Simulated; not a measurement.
# Magnetic state of GdMn2Si2 from several starts, part 2 of 2

A self-consistent run ends on one state, which hangs on the start. Several orders of GdMn2Si2 are therefore started and their energies compared.

Plane-wave spin-polarised DFT; first run at PBE with U = 6 eV on Gd f; each input names its own settings.

So far, largest site moment (μB): step 2 (order 1, typed as ferro +++) 7.04; step 3 (order 2, typed as antiferro q=(1/2,1/2,1/2) +−+−−+) 7.07; step 4 (run 3 (antiferro q=(0,1/2,0) +−+−−+)) 7.07; step 5 (order 4, typed as antiferro q=(0,0,1/2) +−+−−+) 7.07.

In doubt: couplings from runs with rigid moments are approximate, which bears on exchange couplings and what follows from them.

### Step 6. Run 5 (antiferro q=(1/2,1/2,1/2) +−+−+−)

Level of this step: PBE with U = 6 eV on Gd f; plane-wave spin-polarised DFT, collinear, default PAW files, self-consistent single point.

The cell is doubled to 10 atoms to hold this order.

input.yaml

```yaml
crystal:
  lattice:
    - [-3.923896, 3.923896, 10.08067]
    - [0.0, 0.0, 10.08067]
    - [0.0, 3.923896, 0.0]
  atoms:
    - { symbol: Gd, position: [0.0, 0.0, 0.0], spin: 7.0 }
    - { symbol: Gd, position: [0.5, 0.0, 0.0], spin: -7.0 }
    - { symbol: Mn, position: [0.0, 0.25, 0.5], spin: 3.5 }
    - { symbol: Mn, position: [0.5, 0.25, 0.5], spin: -3.5 }
    - { symbol: Mn, position: [0.5, 0.75, 0.5], spin: 3.5 }
    - { symbol: Mn, position: [0.0, 0.75, 0.5], spin: -3.5 }
    - { symbol: Si, position: [0.0, 0.626712, 0.0] }
    - { symbol: Si, position: [0.5, 0.626712, 0.0] }
    - { symbol: Si, position: [0.0, 0.373288, 0.0] }
    - { symbol: Si, position: [0.5, 0.373288, 0.0] }
magnetization:
  spin_polarized: true
kpoints:
  mp_grid: { grid: [6, 12, 12] }
hamiltonian:
  xc: pbe
  hubbard: { sites: [{ species: Gd, l: f, u_eff: 6.0 }] }
scf:
  occupations: { method: fermi_dirac, width: 0.1 }
  lower_state_search: "off"
checkpoint:
  write: ground.run
  compress: false
  write_wavefunctions: false
  write_every: 100000
```

Started as:

```bash
dft run input.yaml --threads 4 --pin off --max-ram 8192MiB --backend cpu --events-out ev --progress --plain --runs-dir out
```

Numbers of over 12 decimals in the logs are rounded to 6 here.

The program printed:

```text
[...]
Crystal: 10 atoms, lattice volume = 155.212 Å³
Basis set: ecut = 420 eV, 3049 PW (Γ)
Bands: 84, of which v1, the nominal top of the filled ones, is band 56 counted from 1 (55 counted from 0)
Symmetry: 8 space group operations
[...]
k-points: 100 of 864 (time reversal used)
[...]
Starting moments: Σ|m| = 28 μB on 6 of 10 sites
[...]
Free energy (F): -36808.737081 eV
[...]
Internal energy: -36808.554317 eV  (E = F + TS)
E sigma→0 (E₀):  -36808.645699 eV
Entropy (-TS):   -0.182764 eV (-18.276 meV/atom)
Fermi energy:    14.441646 eV
[...]
Occupation matrices written to <dir>
[key lines of the parts left out:]
SCF converged after 17 iterations
Magnetization: 0.0000 μB (56.0000 up, 56.0000 down)
```

Run time: 73 s. Hardware: 4 threads of Arm Neoverse V1, shared host; peak memory 2.1 GiB.

The run ends antiferromagnetic, with moments up to 7.07 μB, 8.01 meV an atom below the first run in free energy.

### Step 7. Start 6: antiferro q=(0,0,1/2) +−+−+−

The cell is doubled to 10 atoms to hold this order.

input.yaml, the sections that differ from step 6:

```yaml
crystal:
  lattice:
    - [-1.961948, 1.961948, 5.040335]
    - [1.961948, -1.961948, 5.040335]
    - [3.923896, 3.923896, -10.08067]
  atoms:
    - { symbol: Gd, position: [0.0, 0.0, 0.0], spin: 7.0 }
    - { symbol: Gd, position: [0.0, 0.0, 0.5], spin: -7.0 }
    - { symbol: Mn, position: [0.75, 0.25, 0.25], spin: 3.5 }
    - { symbol: Mn, position: [0.75, 0.25, 0.75], spin: -3.5 }
    - { symbol: Mn, position: [0.25, 0.75, 0.25], spin: 3.5 }
    - { symbol: Mn, position: [0.25, 0.75, 0.75], spin: -3.5 }
    - { symbol: Si, position: [0.626712, 0.626712, 0.0] }
    - { symbol: Si, position: [0.626712, 0.626712, 0.5] }
    - { symbol: Si, position: [0.373288, 0.373288, 0.0] }
    - { symbol: Si, position: [0.373288, 0.373288, 0.5] }
kpoints:
  mp_grid: { grid: [12, 12, 6] }
# magnetization, hamiltonian, scf, checkpoint: as in step 6
```

The program printed:

```text
[...]
Crystal: 10 atoms, lattice volume = 155.212 Å³
Basis set: ecut = 420 eV, 3059 PW (Γ), FFT grids on a1+a2+a3, a2, −a1+a2
Bands: 84, of which v1, the nominal top of the filled ones, is band 56 counted from 1 (55 counted from 0)
Symmetry: 4 space group operations
[...]
k-points: 154 of 864 (time reversal used)
[...]
Free energy (F): -36808.267361 eV
[...]
Internal energy: -36807.964453 eV  (E = F + TS)
E sigma→0 (E₀):  -36808.115907 eV
Entropy (-TS):   -0.302908 eV (-30.291 meV/atom)
Fermi energy:    14.403138 eV
[...]
Occupation matrices written to <dir>
[key lines of the parts left out:]
SCF converged after 18 iterations
Magnetization: 0.0000 μB (56.0000 up, 56.0000 down)
```

Run time: 2.1 min. Hardware: 4 threads; peak memory 2.9 GiB; 8.2 min of CPU time.

The run ends antiferromagnetic, with moments up to 7.08 μB, 39.0 meV an atom above the first run in free energy.

### Step 8. Ranking

Lowest of the starts tried; no proof of the ground state. Ranking, by row:

```csv
typed order,final state,order kept,energy over the lowest (meV an atom),energy (meV a magnetic atom),largest moment (μB),net moment (μB a cell),atoms
"antiferro q=(1/2,1/2,1/2) +-+-+-",antiferromagnetic,yes,0,0,7.073,0,10
ferro +++,ferromagnetic,yes,8.014,13.36,7.039,10.45,5
"antiferro q=(0,1/2,0) +-+--+",antiferromagnetic,yes,33.17,55.28,7.068,0,10
"antiferro q=(0,0,1/2) +-+-+-",antiferromagnetic,yes,46.97,78.29,7.076,0,10
"antiferro q=(0,0,1/2) +-+--+",antiferromagnetic,yes,56.07,93.45,7.073,0,10
"antiferro q=(1/2,1/2,1/2) +-+--+",antiferromagnetic,yes,66.51,110.9,7.075,0,10
```

### Step 9. Against a Heisenberg model

Couplings from a run on the lowest state (rigid moments), for some of the shells:

```csv
pair,distance (Å),mean J (meV),range within the shell (meV)
Mn–Mn,2.77,12.5,0
Gd–Mn,3.19,-1.02,1.1
Gd–Gd,3.92,0.0840,0
Mn–Mn,3.92,6.94,0.12
Mn–Mn,5.04,-0.690,0
Gd–Mn,5.06,-0.158,0.12
Gd–Gd,5.55,0.00294,0
Mn–Mn,5.55,0.0120,0
Mn–Mn,5.75,1.57,0
```

With E = −Σ J e·e over ordered pairs, summed pair by pair out to 6.40 Å, the orders cost (meV a magnetic atom):

```csv
typed order,self-consistent,from the couplings
"antiferro q=(1/2,1/2,1/2) +-+-+-",0.0,0.0
ferro +++,13.4,10.4
"antiferro q=(0,1/2,0) +-+--+",55.3,55.0
"antiferro q=(0,0,1/2) +-+-+-",78.3,69.7
"antiferro q=(0,0,1/2) +-+--+",93.5,84.5
"antiferro q=(1/2,1/2,1/2) +-+--+",110.9,94.3
```

### Step 10. What came out

```
lowest state found                : antiferromagnetic (typed antiferro q=(1/2,1/2,1/2) +−+−+−)
largest site moment in that state : 7.07 μB
net moment a cell in that state   : 0 μB
next state                        : ferromagnetic, 13.4 meV a magnetic atom higher
```

What this shows: Of the runs that finished, the antiferromagnetic state from the start «antiferro q=(1/2,1/2,1/2) +−+−+−» lies lowest, with moments up to 7.07 μB, 13 meV a magnetic atom below the next, a ferromagnetic state. A coupling run on the lowest state with moments reads a negative rotation (-18 meV a cell at q = (0.12, 0.12, 0.00) of its cell, a point of a coarse mesh), so another order, collinear or not, may lie lower; for orders in the ranking the self-consistent energies outweigh this reading. The couplings rank the orders as the self-consistent runs do; the largest miss is 16.5 meV, on an order at 111 meV.

**Limits.** Only free energies at a smearing of 0.1 eV are compared; with states at the Fermi level the differences shift at zero width. Only the starts of this study were tried; further patterns, canted and longer-period orders are not in the ranking. The cell is a computed entry of a database, at its computed volume; whether it is the phase that this substance takes at low temperature was not checked, so the results belong to this structure alone. The program's own search for lower states was off in the run that this rests on. The 4f shell is half filled, so it carries no orbital moment to first order.

[Logs and program files are shortened in this print: banners, set-up blocks, solver, clock and traceback lines can be left out without a mark of their own.]

[Logs are printed without paths, hosts, clocks, repeated set-up lines and the standing remarks that a program may print on its own settings, such as how far it seeks lower states.]

[Hosts, paths, dates, database ids (printed as entryN), source tags and the programs' standing remarks are cut or masked in the printed files.]

[Where a cell is said to come from a database of computed structures, the database is the Materials Project.]
